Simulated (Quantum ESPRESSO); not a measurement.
# GaAs: band edges against volume, part 2 of 3

How do the gap and the masses of GaAs follow its volume? The cell was relaxed beforehand at this level; its volume lies 4.9 % over that of the starting entry.

Quantum ESPRESSO 7.5; DFT PBE, scalar-relativistic, plane waves, PseudoDojo norm-conserving pseudopotentials, table sr-pbe-0.4.1-standard.

So far, gap (eV): step 4 (band edges, V/V0 = 1) 0.159; step 6 (cell volume -2.0 %) 0.307.

### 10. Band edges, V/V0 = 0.96

bands.in reads:

```
&control
  verbosity = 'high'
   calculation = 'bands'
   prefix = 'x'
   outdir = './tmp'
   pseudo_dir = './pseudo'
/
&system
  nbnd = 22
   ibrav = 0
   nat = 2
   ntyp = 2
   ecutwfc = 84.0
   occupations = 'smearing'
   smearing = 'gaussian'
   degauss = 0.001
/
&electrons
  diago_full_acc = .true.
  diago_thr_init = 1.0d-9
   conv_thr = 1.0d-10
   mixing_beta = 0.7
   electron_maxstep = 100
/
ATOMIC_SPECIES
 Ga     69.7230  Ga.upf
 As     74.9216  As.upf
CELL_PARAMETERS angstrom
     0.000000000    2.833831699    2.833831699
     2.833831699    0.000000000    2.833831699
     2.833831699    2.833831699    0.000000000
ATOMIC_POSITIONS crystal
 Ga     0.000000000   0.000000000   0.000000000
 As     0.750000000   0.750000000   0.750000000
K_POINTS crystal
 106
   0.000000000  0.000000000  0.000000000 1
   0.000000000  0.003608147  0.003608147 1
   0.003608147  0.000000000  0.003608147 1
   0.003608147  0.003608147  0.000000000 1
   0.002551345  0.002551345  0.005102690 1
  -0.002551345  0.002551345  0.000000000 1
   0.002551345  0.005102690  0.002551345 1
  -0.002551345  0.000000000  0.002551345 1
      [... 98 more points cut here ...]
```

Run with:

```bash
OMP_NUM_THREADS=1 mpirun -n 4 pw.x -nk 4 -in bands.in > bands.out
```

Log:

```text
[banner, memory and clock lines left out]
Program PWSCF v.7.5

     Atomic positions and unit cell read from directory:
     ./tmp/x.save/

     Message from routine setup:
     using ibrav=0 with symmetry is DISCOURAGED, use correct ibrav instead

     G-vector sticks info

     bravais-lattice index     =            0
     lattice parameter (alat)  =       7.5733  a.u.
     unit-cell volume          =     307.1488 (a.u.)^3
     number of atoms/cell      =            2
     number of atomic types    =            2
     number of electrons       =        28.00
[...]
k =-0.0000 0.0051 0.0000 (  3983 PWs)   bands (ev):

[...]
12.4383  12.4383  16.2792  18.8386  18.8434  20.2623

          k =-0.0000-0.0000 0.0051 (  3983 PWs)   bands (ev):

[...]
12.4383  12.4383  16.2792  18.8386  18.8434  20.2623

     [... levels at further points cut ...]
          k = 0.0110-0.0110-0.0110 (  3991 PWs)   bands (ev):

   -26.5080 -26.5080 -26.5080 -26.4988 -26.4988  -6.1050  -6.1047  -6.1047
    -6.0293  -6.0293  -3.9755   8.5818   8.6913   8.6913   9.2577  12.4406
    12.4436  12.4436  16.2956  18.8127  18.8127  20.2437

     XML data file, pseudopotentials, collected wavefunctions
```

It took 22 s on 4 MPI ranks of Intel Xeon at 2.70GHz, shared host; peak memory 0.16 GiB.

Principal masses from central differences at 0.008 and 0.03 1/Å; none where several bands meet, where no mass tensor could be fitted or where the gap at the point is too small for a parabola; 0.04 and 0.08 1/Å away from Γ, extrapolated to zero step, since the plane-wave count jumps with k. Band extrema:

| band | point | k1 | k2 | k3 | valleys in the zone | degeneracy | E - E_VBM (eV) | direct gap there (eV) | m1 (m_e) | m2 (m_e) | m3 (m_e) | DOS mass of one valley (m_e) | conductivity mass (m_e) | non-parabolicity (1/eV) |
| --- | --- | --- | --- | --- | --- | --- | --- | --- | --- | --- | --- | --- | --- | --- |
| conduction | Γ | 0 | 0 | 0 | 1 | 1 | 0.4602 | 0.4602 | 0.0274 | 0.0274 | 0.0274 | 0.0274 | 0.0274 | 2.1 |
| valence | Γ | 0 | 0 | 0 | 1 | 3 | 0 | 0.4602 | - | - | - | - | - | - |

The gap is 0.460 eV, +301 meV against the first member of the series.

### 11. Cell, V/V0 = 1.04

The cell differs from the one that the last finished run ended in (a 4.008 → 4.116 Å, b 4.008 → 4.116 Å, c 4.008 → 4.116 Å).

scf.in reads:

```
&control
   calculation = 'scf'
   prefix = 'x'
   outdir = './tmp'
   pseudo_dir = './pseudo'
   tprnfor = .true.
   tstress = .true.
/
&system
   ibrav = 0
   nat = 2
   ntyp = 2
   ecutwfc = 84.0
   occupations = 'smearing'
   smearing = 'gaussian'
   degauss = 0.001
/
&electrons
   conv_thr = 1.0d-10
   mixing_beta = 0.7
   electron_maxstep = 100
/
ATOMIC_SPECIES
 Ga     69.7230  Ga.upf
 As     74.9216  As.upf
CELL_PARAMETERS angstrom
     0.000000000    2.910458578    2.910458578
     2.910458578    0.000000000    2.910458578
     2.910458578    2.910458578    0.000000000
ATOMIC_POSITIONS crystal
 Ga     0.000000000   0.000000000   0.000000000
 As     0.750000000   0.750000000   0.750000000
K_POINTS automatic
 8 8 8 0 0 0
```

Run with:

```bash
OMP_NUM_THREADS=1 mpirun -n 4 pw.x -nk 4 -in scf.in > scf.out
```

Log:

```text
[banner, memory and clock lines left out]
Program PWSCF v.7.5

     Message from routine setup:
     using ibrav=0 with symmetry is DISCOURAGED, use correct ibrav instead

     G-vector sticks info

     bravais-lattice index     =            0
     lattice parameter (alat)  =       7.7781  a.u.
     unit-cell volume          =     332.7445 (a.u.)^3
     number of atoms/cell      =            2
     number of atomic types    =            2
[...]
Total force =     0.000000     Total SCF correction =     0.000000

     Computing stress (Cartesian axis) and pressure

          total   stress  (Ry/bohr**3)                   (kbar)     P=      -20.56
  -0.00013975  -0.00000000  -0.00000000          -20.56       -0.00       -0.00
  -0.00000000  -0.00013975  -0.00000000           -0.00      -20.56       -0.00
  -0.00000000  -0.00000000  -0.00013975           -0.00       -0.00      -20.56

     XML data file, charge density, pseudopotentials, collected wavefunctions
[key lines of the parts left out:]
!    total energy              =    -365.12976106 Ry
the Fermi energy is     7.6163 ev
convergence has been achieved in   9 iterations
```

It took 11 s on 4 MPI ranks; peak memory 0.16 GiB.

The pressure is -2.06 GPa.

The run ends at a pressure of -2.06 GPa.

### 12. Cell, V/V0 = 0.94

The cell differs from the one that the last finished run ended in (a 4.116 → 3.980 Å, b 4.116 → 3.980 Å, c 4.116 → 3.980 Å).

Changes to scf.in since step 11:

```diff
@@ -26,5 +26,5 @@
 CELL_PARAMETERS angstrom
-     0.000000000    2.910458578    2.910458578
-     2.910458578    0.000000000    2.910458578
-     2.910458578    2.910458578    0.000000000
+     0.000000000    2.814014046    2.814014046
+     2.814014046    0.000000000    2.814014046
+     2.814014046    2.814014046    0.000000000
 ATOMIC_POSITIONS crystal
```

Log:

```text
[banner, memory and clock lines left out]
Program PWSCF v.7.5

     Message from routine setup:
     using ibrav=0 with symmetry is DISCOURAGED, use correct ibrav instead

     G-vector sticks info

     bravais-lattice index     =            0
     lattice parameter (alat)  =       7.5204  a.u.
     unit-cell volume          =     300.7498 (a.u.)^3
     number of atoms/cell      =            2
     number of atomic types    =            2
[...]
Total force =     0.000000     Total SCF correction =     0.000000

     Computing stress (Cartesian axis) and pressure

          total   stress  (Ry/bohr**3)                   (kbar)     P=       44.55
   0.00030288  -0.00000000  -0.00000000           44.55       -0.00       -0.00
  -0.00000000   0.00030288   0.00000000           -0.00       44.55        0.00
  -0.00000000  -0.00000000   0.00030288           -0.00       -0.00       44.55

     XML data file, charge density, pseudopotentials, collected wavefunctions
[key lines of the parts left out:]
!    total energy              =    -365.12787130 Ry
the Fermi energy is     9.4015 ev
convergence has been achieved in   9 iterations
```

The job ended after 10 s (4 MPI ranks; peak memory 0.16 GiB).

The pressure is 4.46 GPa.

The run ends at a pressure of 4.46 GPa.

### 13. Band edges, V/V0 = 0.94

bands.in reads:

```
&control
  verbosity = 'high'
   calculation = 'bands'
   prefix = 'x'
   outdir = './tmp'
   pseudo_dir = './pseudo'
/
&system
  nbnd = 22
   ibrav = 0
   nat = 2
   ntyp = 2
   ecutwfc = 84.0
   occupations = 'smearing'
   smearing = 'gaussian'
   degauss = 0.001
/
&electrons
  diago_full_acc = .true.
  diago_thr_init = 1.0d-9
   conv_thr = 1.0d-10
   mixing_beta = 0.7
   electron_maxstep = 100
/
ATOMIC_SPECIES
 Ga     69.7230  Ga.upf
 As     74.9216  As.upf
CELL_PARAMETERS angstrom
     0.000000000    2.814014046    2.814014046
     2.814014046    0.000000000    2.814014046
     2.814014046    2.814014046    0.000000000
ATOMIC_POSITIONS crystal
 Ga     0.000000000   0.000000000   0.000000000
 As     0.750000000   0.750000000   0.750000000
K_POINTS crystal
 106
   0.000000000  0.000000000  0.000000000 1
   0.000000000  0.003582914  0.003582914 1
   0.003582914  0.000000000  0.003582914 1
   0.003582914  0.003582914  0.000000000 1
   0.002533503  0.002533503  0.005067006 1
  -0.002533503  0.002533503  0.000000000 1
   0.002533503  0.005067006  0.002533503 1
  -0.002533503  0.000000000  0.002533503 1
      [... 98 more points cut here ...]
```

Run with:

```bash
OMP_NUM_THREADS=1 mpirun -n 4 pw.x -nk 4 -in bands.in > bands.out
```

Log:

```text
[banner, memory and clock lines left out]
Program PWSCF v.7.5

     Atomic positions and unit cell read from directory:
     ./tmp/x.save/

     Message from routine setup:
     using ibrav=0 with symmetry is DISCOURAGED, use correct ibrav instead

     G-vector sticks info

     bravais-lattice index     =            0
     lattice parameter (alat)  =       7.5204  a.u.
     unit-cell volume          =     300.7498 (a.u.)^3
     number of atoms/cell      =            2
     number of atomic types    =            2
     number of electrons       =        28.00
[...]
k =-0.0000 0.0051 0.0000 (  3839 PWs)   bands (ev):

[...]
12.7446  12.7446  16.6461  19.1926  19.1976  20.6133

          k =-0.0000-0.0000 0.0051 (  3839 PWs)   bands (ev):

[...]
12.7446  12.7446  16.6461  19.1926  19.1976  20.6133

     [... levels at further points cut ...]
          k = 0.0110-0.0110-0.0110 (  3839 PWs)   bands (ev):

   -26.2358 -26.2358 -26.2358 -26.2257 -26.2257  -5.8430  -5.8427  -5.8427
    -5.7619  -5.7619  -3.8267   8.9004   8.9919   8.9919   9.6988  12.7472
    12.7501  12.7501  16.6626  19.1661  19.1661  20.5947

     XML data file, pseudopotentials, collected wavefunctions
```

It took 20 s on 4 MPI ranks; peak memory 0.16 GiB.

Principal masses from central differences at 0.008 and 0.03 1/Å; none where several bands meet, where no mass tensor could be fitted or where the gap at the point is too small for a parabola; 0.04 and 0.08 1/Å away from Γ, extrapolated to zero step, since the plane-wave count jumps with k. Band extrema:

| band | point | k1 | k2 | k3 | valleys in the zone | degeneracy | E - E_VBM (eV) | direct gap there (eV) | m1 (m_e) | m2 (m_e) | m3 (m_e) | DOS mass of one valley (m_e) | conductivity mass (m_e) | non-parabolicity (1/eV) |
| --- | --- | --- | --- | --- | --- | --- | --- | --- | --- | --- | --- | --- | --- | --- |
| conduction | Γ | 0 | 0 | 0 | 1 | 1 | 0.6189 | 0.6189 | 0.0357 | 0.0357 | 0.0357 | 0.0357 | 0.0357 | 1.7 |
| valence | Γ | 0 | 0 | 0 | 1 | 3 | 0 | 0.6189 | - | - | - | - | - | - |

The gap is 0.619 eV, +460 meV against the first member of the series.

### 14. Cell, V/V0 = 1.06

The cell differs from the one that the last finished run ended in (a 3.980 → 4.142 Å, b 3.980 → 4.142 Å, c 3.980 → 4.142 Å).

Changes to scf.in since step 12:

```diff
@@ -26,5 +26,5 @@
 CELL_PARAMETERS angstrom
-     0.000000000    2.814014046    2.814014046
-     2.814014046    0.000000000    2.814014046
-     2.814014046    2.814014046    0.000000000
+     0.000000000    2.928997031    2.928997031
+     2.928997031    0.000000000    2.928997031
+     2.928997031    2.928997031    0.000000000
 ATOMIC_POSITIONS crystal
```

Run with:

```bash
OMP_NUM_THREADS=1 mpirun -n 4 pw.x -nk 4 -in scf.in > scf.out
```

Log:

```text
[banner, memory and clock lines left out]
Program PWSCF v.7.5

     Message from routine setup:
     using ibrav=0 with symmetry is DISCOURAGED, use correct ibrav instead

     G-vector sticks info

     bravais-lattice index     =            0
     lattice parameter (alat)  =       7.8277  a.u.
     unit-cell volume          =     339.1434 (a.u.)^3
     number of atoms/cell      =            2
     number of atomic types    =            2
[...]
Total force =     0.000000     Total SCF correction =     0.000000

     Computing stress (Cartesian axis) and pressure

          total   stress  (Ry/bohr**3)                   (kbar)     P=      -29.82
  -0.00020272  -0.00000000  -0.00000000          -29.82       -0.00       -0.00
  -0.00000000  -0.00020272   0.00000000           -0.00      -29.82        0.00
  -0.00000000   0.00000000  -0.00020272           -0.00        0.00      -29.82

     XML data file, charge density, pseudopotentials, collected wavefunctions
[key lines of the parts left out:]
!    total energy              =    -365.12866485 Ry
the Fermi energy is     7.3721 ev
convergence has been achieved in   9 iterations
```

Run time: 11 s. Hardware: 4 MPI ranks; peak memory 0.16 GiB; 42 s of CPU time.

The pressure is -2.98 GPa.

The run ends at a pressure of -2.98 GPa.

### 15. Cell, V/V0 = 0.91

The cell differs from the one that the last finished run ended in (a 4.142 → 3.937 Å, b 4.142 → 3.937 Å, c 4.142 → 3.937 Å).

Changes to scf.in since step 14:

```diff
@@ -26,5 +26,5 @@
 CELL_PARAMETERS angstrom
-     0.000000000    2.928997031    2.928997031
-     2.928997031    0.000000000    2.928997031
-     2.928997031    2.928997031    0.000000000
+     0.000000000    2.783753485    2.783753485
+     2.783753485    0.000000000    2.783753485
+     2.783753485    2.783753485    0.000000000
 ATOMIC_POSITIONS crystal
```

Log:

```text
[banner, memory and clock lines left out]
Program PWSCF v.7.5

     Message from routine setup:
     using ibrav=0 with symmetry is DISCOURAGED, use correct ibrav instead

     G-vector sticks info

     bravais-lattice index     =            0
     lattice parameter (alat)  =       7.4395  a.u.
     unit-cell volume          =     291.1514 (a.u.)^3
     number of atoms/cell      =            2
     number of atomic types    =            2
[...]
Total force =     0.000000     Total SCF correction =     0.000000

     Computing stress (Cartesian axis) and pressure

          total   stress  (Ry/bohr**3)                   (kbar)     P=       72.87
   0.00049536  -0.00000000  -0.00000000           72.87       -0.00       -0.00
  -0.00000000   0.00049536   0.00000000           -0.00       72.87        0.00
  -0.00000000  -0.00000000   0.00049536           -0.00       -0.00       72.87

     XML data file, charge density, pseudopotentials, collected wavefunctions
[key lines of the parts left out:]
!    total energy              =    -365.12406043 Ry
the Fermi energy is    10.0733 ev
convergence has been achieved in   8 iterations
```

The job ended after 9.2 s (4 MPI ranks; peak memory 0.16 GiB).

The pressure is 7.29 GPa.

The run ends at a pressure of 7.29 GPa.

### 16. Band edges, V/V0 = 0.91

bands.in reads:

```
&control
  verbosity = 'high'
   calculation = 'bands'
   prefix = 'x'
   outdir = './tmp'
   pseudo_dir = './pseudo'
/
&system
  nbnd = 22
   ibrav = 0
   nat = 2
   ntyp = 2
   ecutwfc = 84.0
   occupations = 'smearing'
   smearing = 'gaussian'
   degauss = 0.001
/
&electrons
  diago_full_acc = .true.
  diago_thr_init = 1.0d-9
   conv_thr = 1.0d-10
   mixing_beta = 0.7
   electron_maxstep = 100
/
ATOMIC_SPECIES
 Ga     69.7230  Ga.upf
 As     74.9216  As.upf
CELL_PARAMETERS angstrom
     0.000000000    2.783753485    2.783753485
     2.783753485    0.000000000    2.783753485
     2.783753485    2.783753485    0.000000000
ATOMIC_POSITIONS crystal
 Ga     0.000000000   0.000000000   0.000000000
 As     0.750000000   0.750000000   0.750000000
K_POINTS crystal
 159
   0.000000000  0.000000000  0.000000000 1
   0.000000000  0.003544385  0.003544385 1
   0.003544385  0.000000000  0.003544385 1
   0.003544385  0.003544385  0.000000000 1
   0.002506259  0.002506259  0.005012517 1
  -0.002506259  0.002506259  0.000000000 1
   0.002506259  0.005012517  0.002506259 1
  -0.002506259  0.000000000  0.002506259 1
      [... 151 more points cut here ...]
```

Run with:

```bash
OMP_NUM_THREADS=1 mpirun -n 4 pw.x -nk 4 -in bands.in > bands.out
```

Log:

```text
[banner, memory and clock lines left out]
Program PWSCF v.7.5

     Atomic positions and unit cell read from directory:
     ./tmp/x.save/

     Message from routine setup:
     using ibrav=0 with symmetry is DISCOURAGED, use correct ibrav instead

     G-vector sticks info

     bravais-lattice index     =            0
     lattice parameter (alat)  =       7.4395  a.u.
     unit-cell volume          =     291.1514 (a.u.)^3
     number of atoms/cell      =            2
     number of atomic types    =            2
     number of electrons       =        28.00
[...]
k = 0.0000 0.0050-0.0000 (  3767 PWs)   bands (ev):

[...]
13.2282  13.2282  17.2260  19.7516  19.7567  21.1659

          k = 0.0000 0.0000 0.0050 (  3767 PWs)   bands (ev):

[...]
13.2282  13.2282  17.2260  19.7516  19.7567  21.1659

     [... levels at further points cut ...]
          k =-0.3246-0.3825 0.3246 (  3790 PWs)   bands (ev):

   -25.8073 -25.8066 -25.8065 -25.7956 -25.7956  -5.5285  -5.4092  -5.4088
    -5.3382  -5.3375  -1.6793   2.6017   8.0839   8.2224  10.7974  14.0637
    14.2143  17.3840  20.0284  21.3246  21.6325  22.3926

     XML data file, pseudopotentials, collected wavefunctions
```

Run time: 29 s. Hardware: 4 MPI ranks; peak memory 0.16 GiB; 1.9 min of CPU time.

Principal masses from central differences at 0.008 and 0.03 1/Å; none where several bands meet, where no mass tensor could be fitted or where the gap at the point is too small for a parabola; 0.04 and 0.08 1/Å away from Γ, extrapolated to zero step, since the plane-wave count jumps with k. Band extrema:

| band | point | k1 | k2 | k3 | valleys in the zone | degeneracy | E - E_VBM (eV) | direct gap there (eV) | m1 (m_e) | m2 (m_e) | m3 (m_e) | DOS mass of one valley (m_e) | conductivity mass (m_e) | non-parabolicity (1/eV) |
| --- | --- | --- | --- | --- | --- | --- | --- | --- | --- | --- | --- | --- | --- | --- |
| conduction | Γ | 0 | 0 | 0 | 1 | 1 | 0.868 | 0.868 | 0.0481 | 0.0481 | 0.0481 | 0.0481 | 0.0481 | 1.3 |
| valence | Γ | 0 | 0 | 0 | 1 | 3 | 0 | 0.868 | - | - | - | - | - | - |
| conduction | L | 0 | 0 | 0.5 | 4 | 1 | 1.135 | 2.346 | 0.106 | 0.106 | 1.72 | 0.268 | 0.154 | 0.33 |

The gap is 0.868 eV, +709 meV against the first member of the series.

(Continued in part 3 of 3.)

[Launcher and loader lines and one remark on files are left out of these logs.]

[Logs are printed without paths, hosts, clocks, repeated set-up lines and the standing remarks that a program may print on its own settings, such as how far it seeks lower states.]

[Hosts, paths, dates, database ids (printed as entryN), source tags and the programs' standing remarks are cut or masked in the printed files.]
